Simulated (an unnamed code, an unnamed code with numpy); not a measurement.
# MgO: gap against V/V0, fitted and tested on a withheld row

System: MgO, 1 Mg and 1 O in the cell, space group P-6m2. Cell as run: a = 2.904, b = 2.904, c = 2.651 Å, angles 90.0, 90.0, 120.0°, 2 atoms. From the study “MgO: band edges against volume”.

Method: DFT r2SCAN, scalar-relativistic, plane waves, PAW; PAW set soft_1 (unnamed code). Settings shared by all rows: cutoff 600 eV, 9×9×8 k-mesh. A parabola through the 5 volumes nearest rest with the conduction minimum at Γ gives dE_g/dlnV = -8.43 eV at V/V0 = 1, and the pressures give a bulk modulus of 153 GPa there, so the gap moves by 55 meV/GPa. Semilocal functionals usually give gaps that are too small, and light masses that are too light along with them.

The table, with one value held back:

```
V/V0  gap (eV)
0.88     5.230
0.91     4.910
0.94     4.611
0.96     4.423
0.98     4.242
   1         ?
1.02     3.905
1.04     3.747
1.06     3.596
```

Q: What gap should the row at V/V0 = 1 hold? Fit a suitable law to the other rows.

**Law.** While the same band edges bound the gap, it moves smoothly with the deformation; a parabola in u = ln(V/0.98) holds the slope and its change. In symbols, E_g = c0 + c1 u + c2 u², with gap in eV.

**Fit.** Least squares on 8 rows gives c0 = 4.24241, c1 = -8.63452 and c2 = 5.03584.

```
V/V0          u  computed     fit  computed − fit
0.88   -0.10763     5.230  5.2301         -0.0001
0.91  -0.074108     4.910  4.9100          0.0000
0.94  -0.041673     4.611  4.6110          0.0000
0.96  -0.020619     4.423  4.4226          0.0004
0.98          0     4.242  4.2424         -0.0004
1.02   0.040005     3.905  3.9050          0.0000
1.04   0.059423     3.747  3.7471         -0.0001
1.06   0.078472     3.596  3.5959          0.0001
```

The slope at u = 0 is -8.63 eV per unit of ln V, the volume deformation potential of the gap.

**Prediction.** At V/V0 = 1, u = 0.020203, so the law predicts 4.0700 eV. The computed value is 4.070 eV, within one unit of its last digit of the prediction. The row lies between fitted rows, so this is an interpolation. The miss is of the size of the rounding of the printed values.

Measured cost of this study's runs, whether or not they are used above (unnamed code, r2SCAN, MgO, 2 atoms, cutoff 600 eV), all on 4 threads of Arm Neoverse V1, shared host:

| run | k-mesh | dense mesh | runs | wall time |
| --- | --- | --- | --- | --- |
| SCF | 9×9×6 | – | 1 | 1.4 s |
| cell relaxation | 9×9×8 | – | 11 | 3.3 to 8.6 s each |
| SCF, dense-mesh levels and bands, from a saved state | 9×9×8 | 18×18×12 | 9 | 4 to 5.1 s each |
| SCF and states at listed k-points, from a saved state | 9×9×8 | – | 9 | 2.8 to 3.4 s each |

Each time is that of one step. Some steps read the files of earlier runs, which need not all be listed here.

[Launcher and loader lines and one remark on files are left out of these logs.]

[Logs are printed without paths, hosts, clocks, repeated set-up lines and the standing remarks that a program may print on its own settings, such as how far it seeks lower states.]

[Hosts, paths, dates, database ids (printed as entryN), source tags and the programs' standing remarks are cut or masked in the printed files.]
